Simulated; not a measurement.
## What goes wrong in a band-gap calculation: Te3As2 (Kalgoorlieite)

Aim: a reference run on Te3As2 (Kalgoorlieite), then inputs with one mistake each.

Method: DFT, LDA, plane waves, PAW.

## (1) The structure

The structure is monoclinic, space group C2/m (No. 12). The conventional cell has a = 14.357 Å, b = 4.020 Å, c = 9.899 Å, α = 90.00°, β = 95.11°, γ = 90.00°. Nearest to Te lie 3 As at 2.74 to 2.99 Å. Te has 3 As at 2.65 to 2.95 Å nearest. Nearest to Te lie 3 As at 2.76 to 2.82 Å. As has 6 Te at 2.76 to 2.99 Å nearest. Nearest to As lie 3 Te at 2.65 to 2.74 Å. Farther neighbours and most contacts between anions are not listed.

The cell and positions come from the Crystallography Open Database and are kept as given unless a step says otherwise. Spin-orbit coupling is left out unless a step names it. The default PAW set here is soft_2. Its files were made with PBE.

## (2) The sound run: LDA bands

Levels along a band path, at the cheap level, show where the edges lie and whether the meshes to come will hold them.

Contents of input.yaml:

```yaml
crystal:
  lattice:
    - [7.17865, -2.00995, 0.0]
    - [7.17865, 2.00995, 0.0]
    - [-0.8811692412, 0.0, 9.859702925]
  atoms:
    - { symbol: Te, position: [0.0289, 0.0289, 0.2868] }
    - { symbol: Te, position: [0.9711, 0.9711, 0.7132] }
    - { symbol: Te, position: [0.7777, 0.7777, 0.339] }
    - { symbol: Te, position: [0.2223, 0.2223, 0.661] }
    - { symbol: Te, position: [0.3744, 0.3744, 0.0355] }
    - { symbol: Te, position: [0.6256, 0.6256, 0.9645] }
    - { symbol: As, position: [0.2026, 0.2026, 0.1408] }
    - { symbol: As, position: [0.7974, 0.7974, 0.8592] }
    - { symbol: As, position: [0.6133, 0.6133, 0.4406] }
    - { symbol: As, position: [0.3867, 0.3867, 0.5594] }
kpoints:
  mp_grid: { grid: [6, 6, 2] }
  band_path:
    path:
      - [[0.0, 0.0, 0.0], [-0.26975513, 0.26975513, 0.0]]
      - [[-0.73024487, -0.26975513, 0.0], [-0.5, -0.5, 0.0], [0.0, 0.0, 0.0], [-0.5, -0.5, 0.5], [-0.73279539, -0.26720461, 0.5]]
      - [[-0.26720461, 0.26720461, 0.5], [0.0, 0.0, 0.5], [0.0, 0.0, 0.0]]
      - [[-0.5, 0.0, 0.5], [0.0, 0.0, 0.0], [-0.5, 0.0, 0.0]]
    npoints: 10
hamiltonian:
  xc: lda
scf:
  occupations: { method: fermi_dirac, width: 0.02 }
  n_extra_bands: 7
output:
  eigenvalues: true
  forces: true
  stress: true
  write_density: true
  write_potential: true
  elf: true
  volumetric_format: npy
```

Started as:

```bash
> dft run input.yaml --threads 3 --pin off --max-ram 92160MiB --backend cuda --events-out ev --progress --plain --runs-dir out --devices 1 --max-vram 13GiB
```

Numbers of over 12 decimals in the logs are rounded to 6 here.

Log:

```text
scf.n_extra_bands = 7 over 78 filled bands (N_el = 156.0): the run solves 85 bands
GPUs: using 1 of 1 available (devices: 1).
Engine: dft, x86_64-unknown-linux-gnu
Pseudopotentials: kind: paw
Pseudopotential: Te, paw, valence charge 16, recommended cutoff 420 eV (normal), Te.paw
Pseudopotential: As, paw, valence charge 15, recommended cutoff 420 eV (normal), As.paw
Functional definition: SPW92
  exchange = slater_x
  correlation = pw_c
device memory: the entry about to start is reckoned to put 6.5 GiB on a device that reports 50.7 GiB free (of which the cap on the GPU budget leaves the run 13.0 GiB)
GPU FFT provider: cuFFT
GPU libraries: cuBLAS 13.8.2, cuFFT 12.4.0, cuSOLVER 12.3.4
Crystal: 10 atoms, lattice volume = 284.526 Å³
Basis set: ecut = 420 eV, 5571 PW (Γ)
Bands: 85, of which v1, the nominal top of the filled ones, is band 78 counted from 1 (77 counted from 0)
Symmetry: 4 space group operations
Space group: C2/m (ITA 12), of the structure as read, at distance tolerance 6.6e-5 Å
k-points: 26 of 72
Non-local potential: Te, projectors of the file, l = 0: 2, l = 1: 2, l = 2: 2, l = 3: 2
Non-local potential: As, projectors of the file, l = 0: 2, l = 1: 2, l = 2: 3, l = 3: 1
PAW form: soft (Blöchl's): semilocal exchange-correlation on the pseudo side does not see the compensation charge
PAW frozen core: Te, regenerated for the run's functional, and the local potential with it (the file was generated under x = pbe(κ = 0.804, μ = 0.219515), c = pbe(β = 0.066725))
PAW frozen core: As, regenerated for the run's functional, and the local potential with it (the file was generated under x = pbe(κ = 0.804, μ = 0.219515), c = pbe(β = 0.066725))
PAW one-centre angular grid: Te, 590 points (default); XC on 64 Gauss nodes
PAW one-centre angular grid: As, 590 points (default); XC on 64 Gauss nodes
Initial density: superposition of atomic densities (neutral atoms: chi_scale 0, normalization atom), corrected by the library's trained network
Initial wavefunctions: pseudopotential atomic-orbital guess
GPU buffer pool allocated for 180000 grid points (all kernels)
GPU transforms: local potential and band sums: pruned to the plane-wave sphere, on 50×50×72
Functional: x = slater, c = lda
SCF iter   1: F=—  HF=-60057.862891 eV  |F-HF|=—  |Δ(HF+E_count)|=         —  Δρ=4.55e-3  dr2=4.47e-2  ethr=1.77e-3  ⟨swp⟩=6.3  Hψ=8602  notcnv=0
preconditioner: auto → Resta (q_TF=auto, 2.468 Å⁻¹)  ε∞=6.0  [insulator: Δε(μ)=0.432 eV  Ē_g=7.378 eV  σ=0.020 eV  W_gap=1.00  n_scr=66 (ndim 8)  ℏωp=16.5 eV  f_vac=0.017  D(μ)=0.00/eV (n_scr^D=0)  ε∞_Penn≈6.0]
SCF iter   2: F=—  HF=-60057.846558 eV  |F-HF|=—  |Δ(HF+E_count)|=   1.63e-2  Δρ=2.46e-3  dr2=1.03e-2  ethr=2.86e-5  ⟨swp⟩=2.2  Hψ=3454  notcnv=0  defer=49
SCF iter   3: F=—  HF=-60057.844002 eV  |F-HF|=—  |Δ(HF+E_count)|=   2.56e-3  Δρ=4.86e-4  dr2=1.25e-3  ethr=6.59e-6  ⟨swp⟩=3.0  Hψ=4323  notcnv=0  defer=49
SCF iter   4: F=—  HF=-60057.843989 eV  |F-HF|=—  |Δ(HF+E_count)|=   1.33e-5  Δρ=1.72e-4  dr2=1.60e-4  ethr=8.01e-7  ⟨swp⟩=2.0  Hψ=3408  notcnv=0  defer=49
SCF iter   5: F=—  HF=-60057.843213 eV  |F-HF|=—  |Δ(HF+E_count)|=   7.76e-4  Δρ=5.13e-5  dr2=1.39e-5  ethr=1.02e-7  ⟨swp⟩=2.2  Hψ=3409  notcnv=0  defer=49
SCF iter   6: F=—  HF=-60057.844111 eV  |F-HF|=—  |Δ(HF+E_count)|=   8.99e-4  Δρ=2.12e-5  dr2=2.67e-6  ethr=8.94e-9  ⟨swp⟩=2.2  Hψ=2990  notcnv=0  defer=49
SCF iter   7: F=—  HF=-60057.844111 eV  |F-HF|=—  |Δ(HF+E_count)|=   1.79e-8  Δρ=6.77e-6  dr2=3.52e-7  ethr=1.71e-9  ⟨swp⟩=2.4  Hψ=3227  notcnv=0  defer=49
SCF iter   8: F=-60057.844111 eV  HF=-60057.844111 eV  |F-HF|=5.16e-8  |Δ(HF+E_count)|=   1.13e-8  Δρ=2.78e-6  dr2=4.62e-8  ethr=6.41e-11  ⟨swp⟩=14.4  Hψ=19533  notcnv=0
SCF 1 converged in 8 iterations: F = -60057.844111 eV  dr2 = 4.62e-8
[...]
device memory: the entry about to start is reckoned to put 4.9 GiB on a device that reports 42.6 GiB free (of which the cap on the GPU budget leaves the run 13.0 GiB)
NSCF: frozen V_eff on 94 k-points
SCF converged after 8 iterations
Free energy (F): -60057.844111 eV
Harris-Foulkes:  -60057.844111 eV  (|F-HF|=5.16e-8)
Internal energy: -60057.844110 eV  (E = F + TS)
E sigma→0 (E₀):  -60057.844111 eV
Entropy (-TS):   -0.000001 eV (-0.000 meV/atom)
Fermi energy:    9.157778 eV
--- Per-component energies (eV) ---
  E_band       = -2562.381975
  E_kinetic    = 1499.242412
  E_local      = -15038.096693  (includes V_loc(G=0)·N_el)
  E_nonlocal   = -4491.454293
  E_hartree    = 8897.080498
  E_xc         = -1058.786887
  E_vxc        = -946.711777  (∫ρ·V_xc dr)
  E_paw        = -34069.626828  (= ΣΔE_a)
  E_vpaw       = -1379.543199  (= ΣTr[D̂ρ^β])
  E_aug_tail   = -0.001168  (compensation charges beyond the density's cutoff)
  E_ewald      = -15808.574038
  E_core_change = 12.372887  (= ΣΔE_core)
  E_smearing   = -0.000001  (= −TS)
  E_closure    = 0.000000  (closes the sum)
  Σ components = -60057.844111   (vs F -60057.844111, Δ=0.00e0)
--- Forces (eV/Å), atoms counted from 1 ---
  atom   1  Te     0.13271808     0.00000000    -0.05021308
  atom   2  Te    -0.13271808     0.00000000     0.05021308
  atom   3  Te     0.02061522     0.00000000    -0.05988708
  atom   4  Te    -0.02061522     0.00000000     0.05988708
  atom   5  Te    -0.09268133     0.00000000    -0.04941790
  atom   6  Te     0.09268133     0.00000000     0.04941790
  atom   7  As    -0.02167604     0.00000000     0.10433902
  atom   8  As     0.02167604     0.00000000    -0.10433902
  atom   9  As     0.04342208     0.00000000     0.08449312
  atom  10  As    -0.04342208     0.00000000    -0.08449312
  max |Σ_I F_I| component: 1.39e-17 eV/Å
--- Stress (GPa, compression-positive) ---
       -1.951977       0.000000      -0.451380
        0.000000      -1.781880       0.000000
       -0.451379       0.000000      -1.883258
  P = ⅓ Tr σ = -1.8724 GPa (-18.724 kbar)
--- Band table (eV; the first three rows and the last of 26) ---
  k-point 0: bands = [... 74 lower, 8.3222, 8.3575, 8.5278, 8.5340, 10.0150, 10.2712, 10.5641, 10.7729, ... 3 higher]
  k-point 1: bands = [... 74 lower, 8.4339, 8.6169, 8.7376, 8.7799, 9.6993, 9.7789, 10.1378, 10.2914, ... 3 higher]
  k-point 2: bands = [... 74 lower, 8.2154, 8.4199, 8.5979, 8.8843, 10.1379, 10.2459, 10.4262, 10.6484, ... 3 higher]
  k-point 25: bands = [... 74 lower, 8.3660, 8.6282, 8.7208, 8.8196, 9.3462, 9.4314, 9.8837, 10.4467, ... 3 higher]
```

The job ended after 15 s (1 × NVIDIA H100 80GB HBM3 (shared by 6 runs) with 3 threads of AMD EPYC 7R13 (Zen 3), shared host; peak memory 1.2 GiB; 31 s of CPU time).

This step gave:

* pressure: -1.872 GPa
* filled bands: 78
* gap: 0.3758 eV
* valence top at: k = (-0.592, -0.408, 0.000)
* conduction bottom at: M_2
* least direct gap: 0.4246 eV

The gap is indirect, with the least direct gap 0.05 eV higher.

## (3) Faulty input 1

input.yaml, the sections that differ from step 2:

```yaml
kpoints:
  mp_grid: { grid: [6, 6, 2] }
  band_path:
    path:
      - [0.0, 0.0, 0.0]
      - [-0.26975513, 0.26975513, 0.0]
      - [-0.73024487, -0.26975513, 0.0]
      - [-0.5, -0.5, 0.0]
      - [-0.5, -0.5, 0.5]
      - [-0.73279539, -0.26720461, 0.5]
      - [-0.26720461, 0.26720461, 0.5]
      - [0.0, 0.0, 0.5]
      - [-0.592097948, -0.407902052, 0.0]
      - [0.0, 0.0, 0.3]
    npoints: 1
scf:
  occupations: { method: fermi_dirac, width: 0.02 }
  n_extra_bands: 7
  max_iter: 60
basis:
  ecutwfc: 100
# crystal, hamiltonian, output: as in step 2
```

Log:

```text
Warning: basis.ecutwfc = 100 eV is below the records' recommended 420 eV, and the density's cutoff is lower with it unless basis.ecutrho_ratio is high enough to keep the records' density cutoff: compare with a run at a higher cutoff
[...]
GPUs: using 1 of 1 available (devices: 1).
[...]
GPU FFT provider: cuFFT
GPU libraries: cuBLAS 13.8.2, cuFFT 12.4.0, cuSOLVER 12.3.4
Crystal: 10 atoms, lattice volume = 284.526 Å³
Basis set: ecut = 100 eV, 649 PW (Γ)
Bands: 85, of which v1, the nominal top of the filled ones, is band 78 counted from 1 (77 counted from 0)
Symmetry: 4 space group operations
[...]
k-points: 26 of 72
[...]
GPU buffer pool allocated for 22500 grid points (all kernels)
[...]
SCF iter   1: F=—  HF=-58548.160938 eV  |F-HF|=—  |Δ(HF+E_count)|=         —  Δρ=6.20e-1  dr2=7.32e2  ethr=1.77e-3  ⟨swp⟩=4.6  Hψ=6724  notcnv=0
[...]
SCF iter  14: F=-57868.255044 eV  HF=-57868.255044 eV  |F-HF|=1.57e-9  |Δ(HF+E_count)|=   2.71e-8  Δρ=4.92e-7  dr2=1.92e-9  ethr=6.41e-11  ⟨swp⟩=17.0  Hψ=13594  notcnv=0
SCF 1 converged in 14 iterations: F = -57868.255044 eV  dr2 = 1.92e-9
[...]
NSCF: frozen V_eff on 10 k-points
SCF converged after 14 iterations
Free energy (F): -57868.255044 eV
[...]
Internal energy: -57868.255044 eV  (E = F + TS)
E sigma→0 (E₀):  -57868.255044 eV
Fermi energy:    5.381854 eV
[...]
--- Forces (eV/Å), atoms counted from 1 ---
  atom   1  Te     6.74695913     0.00000000     9.69766981
  atom   2  Te    -6.74695913     0.00000000    -9.69766981
  atom   3  Te    -4.71716500     0.00000000    -3.26760514
  atom   4  Te     4.71716500     0.00000000     3.26760514
  atom   5  Te   -17.03841878     0.00000000    -9.46386787
  atom   6  Te    17.03841878     0.00000000     9.46386787
  atom   7  As     2.99846964     0.00000000    -8.35548062
  atom   8  As    -2.99846964     0.00000000     8.35548062
  atom   9  As    -8.44467002     0.00000000    -6.29096083
  atom  10  As     8.44467002     0.00000000     6.29096083
  max |Σ_I F_I| component: 0.00e0 eV/Å
--- Stress (GPa, compression-positive) ---
      -20.942648       0.000000      -8.784215
        0.000000     -80.058009       0.000000
       -8.784215       0.000000     -47.527806
  P = ⅓ Tr σ = -49.5095 GPa (-495.095 kbar)
--- Band table (eV; the first three rows and the last of 26) ---
  k-point 0: bands = [... 74 lower, 4.7255, 4.7521, 4.7790, 4.7944, 5.8892, 6.1943, 6.7980, 6.8741, ... 3 higher]
  k-point 1: bands = [... 74 lower, 4.5636, 4.6875, 4.8635, 4.9786, 6.0245, 6.1296, 6.5877, 6.6736, ... 3 higher]
  k-point 2: bands = [... 74 lower, 4.6075, 4.7382, 4.7486, 4.9172, 6.4309, 6.4635, 6.5838, 6.6661, ... 3 higher]
  k-point 25: bands = [... 74 lower, 4.6789, 4.7534, 4.8099, 4.9508, 5.7699, 6.0162, 6.4649, 6.7746, ... 3 higher]
```

Run time: 6.5 s. Hardware: 1 × NVIDIA H100 80GB HBM3 (shared by 6 runs) with 3 threads; peak memory 0.98 GiB.

It printed:

| Property | Result |
| --- | --- |
| Fermi energy | 5.382 eV |
| pressure | -49.51 GPa |
| gap | 0.7914 eV |
| least direct gap | 0.8191 eV |

What is the fault?

The run ended normally, though the input holds a fault or crude settings.

The fault: cutoff far too low. The basis can't hold the pseudo-orbitals, so levels and energy are far off. The gap by band count reads 0.79 eV against 0.38 eV.

## (4) Faulty input 2

Changes to input.yaml since step 3:

```diff
@@ -34,5 +34,5 @@
 scf:
-  occupations: { method: fermi_dirac, width: 0.02 }
+  occupations: { method: fixed }
   n_extra_bands: 7
-  max_iter: 60
+  max_iter: 2
 output:
@@ -41,7 +41 @@
   stress: true
-  write_density: true
-  write_potential: true
-  elf: true
-  volumetric_format: npy
-basis:
-  ecutwfc: 100
```

Log:

```text
scf.n_extra_bands = 7 over 78 filled bands (N_el = 156.0): the run solves 85 bands
GPUs: using 1 of 1 available (devices: 1).
Engine: dft, x86_64-unknown-linux-gnu
Pseudopotentials: kind: paw
Pseudopotential: Te, paw, valence charge 16, recommended cutoff 420 eV (normal), Te.paw
Pseudopotential: As, paw, valence charge 15, recommended cutoff 420 eV (normal), As.paw
Functional definition: SPW92
  exchange = slater_x
  correlation = pw_c
device memory: the entry about to start is reckoned to put 6.5 GiB on a device that reports 62.9 GiB free (of which the cap on the GPU budget leaves the run 13.0 GiB)
GPU FFT provider: cuFFT
GPU libraries: cuBLAS 13.8.2, cuFFT 12.4.0, cuSOLVER 12.3.4
Crystal: 10 atoms, lattice volume = 284.526 Å³
Basis set: ecut = 420 eV, 5571 PW (Γ)
Bands: 85, of which v1, the nominal top of the filled ones, is band 78 counted from 1 (77 counted from 0)
Symmetry: 4 space group operations
Space group: C2/m (ITA 12), of the structure as read, at distance tolerance 6.6e-5 Å
k-points: 26 of 72
Non-local potential: Te, projectors of the file, l = 0: 2, l = 1: 2, l = 2: 2, l = 3: 2
Non-local potential: As, projectors of the file, l = 0: 2, l = 1: 2, l = 2: 3, l = 3: 1
PAW form: soft (Blöchl's): semilocal exchange-correlation on the pseudo side does not see the compensation charge
PAW frozen core: Te, regenerated for the run's functional, and the local potential with it (the file was generated under x = pbe(κ = 0.804, μ = 0.219515), c = pbe(β = 0.066725))
PAW frozen core: As, regenerated for the run's functional, and the local potential with it (the file was generated under x = pbe(κ = 0.804, μ = 0.219515), c = pbe(β = 0.066725))
PAW one-centre angular grid: Te, 590 points (default); XC on 64 Gauss nodes
PAW one-centre angular grid: As, 590 points (default); XC on 64 Gauss nodes
Initial density: superposition of atomic densities (neutral atoms: chi_scale 0, normalization atom), corrected by the library's trained network
Initial wavefunctions: pseudopotential atomic-orbital guess
GPU buffer pool allocated for 180000 grid points (all kernels)
GPU transforms: local potential and band sums: pruned to the plane-wave sphere, on 50×50×72
Functional: x = slater, c = lda
SCF iter   1: F=—  HF=-60057.859480 eV  |F-HF|=—  |Δ(HF+E_count)|=         —  Δρ=4.67e-3  dr2=4.60e-2  ethr=1.77e-3  ⟨swp⟩=8.6  Hψ=21774  notcnv=0
preconditioner: auto → Resta (q_TF=auto, 2.468 Å⁻¹)  ε∞=6.0  [insulator: Δε(μ)=0.432 eV  Ē_g=7.378 eV  n_scr=66 (ndim 8)  ℏωp=16.5 eV  f_vac=0.017  ε∞_Penn≈6.0]
SCF iter   2: F=—  HF=-60057.847233 eV  |F-HF|=—  |Δ(HF+E_count)|=   1.22e-2  Δρ=2.40e-3  dr2=1.01e-2  ethr=2.95e-5  ⟨swp⟩=5.2  Hψ=10067  notcnv=0
Error: did not converge after 2 iterations: dr2 = 1.01e-2 (threshold 1.00e-7), under the density mixer `msr1`, which `scf.mixing.algorithm: auto` chose by the deck's other keys (type `scf.mixing.algorithm: msr1` to keep it); at k-index 19, counted from 0 in this SCF's own list of k-points, the highest band that the last eigensolve's fill by count filled, 8.859365 eV, and the lowest that it left empty, 9.391464 eV, la [...]
```

Elapsed: 10 s, on 1 × NVIDIA H100 80GB HBM3 (shared by 6 runs) with 3 threads; peak memory 0.9 GiB.

Q: What is the fault?

No converged result was reached; the numbers in the log don't describe the system.

The program's message: “Error: did not converge after 2 iterations: dr2 = 1.01e-2 (threshold 1.00e-7), under the density mixer `msr1`, which `scf.mixing.algorithm: auto` chose by the deck's other keys (type `scf.mixing.algor …”

The fault: too few SCF iterations. The loop ends before the density is self-consistent.

[end of part 1 of 2]

[Paths, hosts, dates, memory and timing lines, banners, echoed tables and standing remarks are left out of the program output.]

[Logs are printed without paths, hosts, clocks, repeated set-up lines and the standing remarks that a program may print on its own settings, such as how far it seeks lower states.]

[Runs of the session that timed out or met a known fault of the program may be left out.]

[Cells called generated may have been cut or substituted from an entry of the Crystallography Open Database or the Materials Project.]

[Hosts, paths, dates, database ids (printed as entryN), source tags and the programs' standing remarks are cut or masked in the printed files.]
